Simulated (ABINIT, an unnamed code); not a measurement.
# A GW run on HgS (Cinnabar) in ABINIT, with inputs changed

Aim: change inputs of a GW run on HgS (Cinnabar) and see what moves.

Calculated with ABINIT 10.8.3; PBE and many-body steps on it, plane waves.

**1. Starting point**

Symmetry: P3_221, No. 154, trigonal system. Conventional cell: a = 4.145 Å, b = 4.145 Å, c = 9.496 Å, α = 90.00°, β = 90.00°, γ = 120.00°. Hg has 2 S at 2.37 Å nearest. Nearest to S lie 2 Hg at 2.37 Å. Farther neighbours and most contacts between anions are not listed.

Coordinates:

```cif
data_structure
_symmetry_space_group_name_H-M 'P 1'
_symmetry_Int_Tables_number 1
_cell_length_a 4.1450
_cell_length_b 4.1450
_cell_length_c 9.4960
_cell_angle_alpha 90.000
_cell_angle_beta 90.000
_cell_angle_gamma 120.000
_cell_volume 141.29
loop_
_atom_site_label
_atom_site_type_symbol
_atom_site_fract_x
_atom_site_fract_y
_atom_site_fract_z
_atom_site_occupancy
Hg1 Hg 0.71980 0.00000 0.66667 1
Hg2 Hg 0.00000 0.71980 0.33333 1
Hg3 Hg 0.28020 0.28020 0.00000 1
S4 S 0.48890 0.00000 0.16667 1
S5 S 0.00000 0.48890 0.83333 1
S6 S 0.51110 0.51110 0.50000 1
```

The cell and positions come from the Crystallography Open Database and are kept as given unless a step says otherwise. Spin-orbit coupling is left out unless a step names it.

**2. Screening, 3×3×2 mesh, 211 bands, screening to 141.5 eV**

This step: ABINIT 10.8.3; RPA screening on PBE, plane waves, norm-conserving pseudopotentials.

The RPA dielectric matrix is built and inverted for each q.

run.abi

```
acell 3*1.0 Angstrom
rprim 
  4.145000000008 -0.000000000002 0.000000000000
  -2.072500000002 3.589675298694 0.000000000000
  0.000000000000 0.000000000000 9.496000000000
ntypat 2
znucl 80 16
natom 6
typat 1 1 1 2 2 2
xred 
  0.719800000000 0.000000000000 0.666666666667
  0.000000000000 0.719800000000 0.333333333333
  0.280200000000 0.280200000000 0.000000000000
  0.488900000000 0.000000000000 0.166666666667
  0.000000000000 0.488900000000 0.833333333333
  0.511100000000 0.511100000000 0.500000000000
pp_dirpath "pseudos"
pseudos "Hg.upf, S.upf"
ecut 29
ngkpt 3 3 2
nshiftk 1
shiftk 0 0 0
kptopt 1
chksymbreak 0
istwfk *1
occopt 1
irdwfk 1
optdriver 3
nband 211
ecuteps 5.2
inclvkb 2
awtr 1
symchi 1
indata_prefix "in"
outdata_prefix "out"
tmpdata_prefix "tmp"
```

Run with:

```sh
OMP_NUM_THREADS=1 mpirun -n 8 abinit run.abi > log
```

What it wrote:

```text
.Version 10.8.3 of ABINIT. v10.8.2 released Aug 2026.

 Symmetries : space group P3_2 2 1 (#154); Bravais hP (primitive hexag.)
[... echo of the input left out ...]
== DATASET  1 ==================================================================
-   mpi_nproc: 8, omp_nthreads: 1 (-1 if OMP is not activated)

--- !DatasetInfo
iteration_state: {dtset: 1, }
dimensions: {natom: 6, nkpt: 6, mband: 211, nsppol: 1, nspinor: 1, nspden: 1, mpw: 7195, }
cutoff_energies: {ecut:  29.0, pawecutdg:  -1.0, }
electrons: {nelect:   7.80000000E+01, charge:   0.00000000E+00, occopt:   1.00000000E+00, tsmear:   1.00000000E-02, }

 SCREENING: Calculation of the susceptibility and dielectric matrices

 Based on a program developped by R.W. Godby, V. Olevano, G. Onida, and L. Reining.
 Incorporated in ABINIT by V. Olevano, G.-M. Rignanese, and M. Torrent.
.Using double precision arithmetic ; gwpc =  8

[... cell and pseudopotentials left out ...]
--------------------------------------------------------------------------------

 ==== K-mesh for the wavefunctions ====
 Number of points in the irreducible wedge :     6
[... list of points left out ...]
 Together with  6 symmetry operations and time-reversal symmetry
 yields    18 points in the full Brillouin Zone.

 ==== Q-mesh for the screening function ====
 Number of points in the irreducible wedge :     6
[... list of points left out ...]
 Together with  6 symmetry operations and time-reversal symmetry
 yields    18 points in the full Brillouin Zone.

 setmesh: FFT mesh size selected  =    27x   27x   72
          total number of points  =        52488

 vcoul_init : cutoff-mode = AUXILIARY_FUNCTION
 q-points for optical limit:   1
     1)      0.000010    0.000020    0.000030

- screening: taking advantage of time-reversal symmetry
- Maximum band index for partially occupied states nbvw = 39
- Remaining bands to be divided among processors   nbcw = 172
- Number of bands treated by each node ~21

 Number of electrons calculated from density =   78.0000; Expected =   78.0000
 average of density, n =  0.081805
 r_s =    1.4290
 omega_plasma =   27.5895 [eV]

 calculating chi0 at frequencies [eV] :
  1    0.000000E+00    0.000000E+00
  2    0.000000E+00    2.758954E+01

--------------------------------------------------------------------------------
  q-point number  1        q = ( 0.000000, 0.000000, 0.000000) [r.l.u.]
--------------------------------------------------------------------------------
[... chi0 elements left out ...]
 For q-point:  0.000010 0.000020 0.000030
  dielectric constant =   8.5200
  dielectric constant without local fields =   9.9005

  Average fulfillment of the sum rule on Im[epsilon] for q-point    1 :     70.12  [%]
[... wings left out ...]
  q-point number  2        q = ( 0.333333, 0.000000, 0.000000) [r.l.u.]
--------------------------------------------------------------------------------
[... chi0 elements left out ...]
  Average fulfillment of the sum rule on Im[epsilon] for q-point    2 :     71.57  [%]

 [... 4 further q-points ...]
```

The job ended after 1.8 min (8 MPI ranks of Arm Neoverse V2, shared host; peak memory 3.9 GiB; 14 min of CPU time).

Numbers from this step:

| Quantity | Value |
| --- | --- |
| ε∞ with local fields, on this mesh, along the program's q direction | 8.52 |
| the same without local fields | 9.900 |
| plasma frequency | 27.59 eV |
| plane waves in the screening matrix | 493 |

Local fields lower ε∞ by 14 %. On a Γ-centred mesh this coarse the value itself is usually too large, while a short band sum pulls it down.

**3. Base**

The self-energy is evaluated for the states that the input lists, and the levels follow from it, in one-shot runs by the linearised quasiparticle equation.

This step: G0W0 on PBE, plane waves, norm-conserving pseudopotentials.

Changes to run.abi since step 2:

```diff
@@ -27,8 +27,15 @@
 irdwfk 1
-optdriver 3
+optdriver 4
 nband 211
+gwcalctyp 0
+ecutsigx 29
+symsigma 1
+nkptgw 1
+kptgw 
+  0.0000000000 0.0000000000 0.0000000000
+bdgw 
+  38 42
 ecuteps 5.2
-inclvkb 2
-awtr 1
-symchi 1
+irdscr 1
+ppmodel 1
 indata_prefix "in"
```

What it wrote:

```text
.Version 10.8.3 of ABINIT. v10.8.2 released Aug 2026.

 Symmetries : space group P3_2 2 1 (#154); Bravais hP (primitive hexag.)
[... echo of the input left out ...]
== DATASET  1 ==================================================================
-   mpi_nproc: 8, omp_nthreads: 1 (-1 if OMP is not activated)

--- !DatasetInfo
iteration_state: {dtset: 1, }
dimensions: {natom: 6, nkpt: 6, mband: 211, nsppol: 1, nspinor: 1, nspden: 1, mpw: 7195, }
cutoff_energies: {ecut:  29.0, pawecutdg:  -1.0, }
electrons: {nelect:   7.80000000E+01, charge:   0.00000000E+00, occopt:   1.00000000E+00, tsmear:   1.00000000E-02, }

 SIGMA: Calculation of the GW corrections

 Based on a program developped by R.W. Godby, V. Olevano, G. Onida, and L. Reining.
 Incorporated in ABINIT by V. Olevano, G.-M. Rignanese, and M. Torrent.
.Using double precision arithmetic ; gwpc =  8

[... cell and pseudopotentials left out ...]
--------------------------------------------------------------------------------

 ==== K-mesh for the wavefunctions ====
 Number of points in the irreducible wedge :     6
[... list of points left out ...]
 Together with  6 symmetry operations and time-reversal symmetry
 yields    18 points in the full Brillouin Zone.

 ==== Q-mesh for screening function ====
 Number of points in the irreducible wedge :     6
[... list of points left out ...]
 Together with  6 symmetry operations and time-reversal symmetry
 yields    18 points in the full Brillouin Zone.

 vcoul_init : cutoff-mode = AUXILIARY_FUNCTION
 q-points for optical limit:   1
     1)      0.000010    0.000020    0.000030
 setmesh: FFT mesh size selected  =    36x   36x   90
          total number of points  =       116640

 Number of electrons calculated from density =   78.0000; Expected =   78.0000
 average of density, n =  0.081805
 r_s =    1.4290
 omega_plasma =   27.5895 [eV]

 === KS Band Gaps ===
  >>>> For spin  1
   Minimum direct gap =   1.4408 [eV], located at k-point      :   0.0000  0.0000  0.0000
   Fundamental gap    =   1.4408 [eV], Top of valence bands at :   0.0000  0.0000  0.0000
                                       Bottom of conduction at :   0.0000  0.0000  0.0000
 SIGMA fundamental parameters:
 PLASMON POLE MODEL  1
 number of plane-waves for SigmaX                 7195
 number of plane-waves for SigmaC and W            493
 number of plane-waves for wavefunctions          7195
 number of bands                                   211
 number of independent spin polarizations            1
 number of spinorial components                      1
 number of k-points in IBZ                           6
 number of q-points in IBZ                           6
 number of symmetry operations                       6
 number of k-points in BZ                           18
 number of q-points in BZ                           18
 number of frequencies for dSigma/dE                 9
 frequency step for dSigma/dE [eV]                0.25
 number of omega for Sigma on real axis              0
 max omega for Sigma on real axis  [eV]           0.00
 zcut for avoiding poles [eV]                     0.10

 EPSILON^-1 parameters (SCR file):
 dimension of the eps^-1 matrix on file            493
 dimension of the eps^-1 matrix used               493
 number of plane-waves for wavefunctions          7195
 number of bands                                   211
 number of q-points in IBZ                           6
 number of frequencies                               2
 number of real frequencies                          1
 number of imag frequencies                          1

 matrix elements of self-energy operator (all in [eV])

 Perturbative Calculation

--- !SelfEnergy_ee
iteration_state: {dtset: 1, }
kpoint     : [   0.000,    0.000,    0.000, ]
spin       : 1
KS_gap     :    1.441
QP_gap     :    2.303
Delta_QP_KS:    0.862
data: !SigmaeeData |
     Band     E0 <VxcDFT>   SigX SigC(E0)      Z dSigC/dE  Sig(E)    E-E0       E
       38   5.528 -14.925 -17.528   2.276   0.789  -0.267 -15.183  -0.258   5.270
       39   5.528 -14.925 -17.528   2.276   0.789  -0.267 -15.183  -0.258   5.270
       40   6.969 -14.971 -11.802  -2.419   0.806  -0.240 -14.366   0.605   7.574
       41   8.914 -11.785  -7.668  -3.507   0.818  -0.222 -11.286   0.500   9.413
       42   8.914 -11.785  -7.668  -3.507   0.818  -0.222 -11.286   0.500   9.413

== END DATASET(S) ==============================================================
================================================================================

 -outvars: echo values of variables after computation  --------
           etotal      0.0000000000E+00
            nband         211
             nkpt           6
          spgroup         154
 [... the other variables as echoed above ...]

 Calculation completed.
```

Elapsed: 11 s, on 8 MPI ranks; peak memory 2.4 GiB; 88 s of CPU time.

Numbers from this step:

```yaml
g0w0_gap_on_the_points_computed: 2.304 eV
starting_gap_on_the_mesh: 1.441 eV
k_of_the_valence_top: 0, 0, 0
k_of_the_conduction_bottom: 0, 0, 0
z_at_the_valence_top: 0.789
z_at_the_conduction_bottom: 0.806
least_direct_g0w0_gap_on_the_computed_points: 2.304 eV
```

The gap on the mesh goes from 1.44 eV to 2.30 eV, a correction of +0.86 eV.

(Continued in part 2 of 2.)

[Paths, hosts, dates, memory and timing lines, banners, echoed tables and standing remarks are left out of the program output.]

[Logs are printed without paths, hosts, clocks, repeated set-up lines and the standing remarks that a program may print on its own settings, such as how far it seeks lower states.]

[Runs of the session that timed out or met a known fault of the program may be left out.]

[Hosts, paths, dates, database ids (printed as entryN), source tags and the programs' standing remarks are cut or masked in the printed files.]

[G0W0 gaps are taken among the corrected bands and points alone; a level outside them can change the order at an edge.]

[Where the unnamed code stands beside ABINIT at settings called matched, ABINIT's density can come from a denser mesh and the files from another edition; pairs whose starting gaps differed by over 0.03 eV were left out, so agreement reads better than it is.]
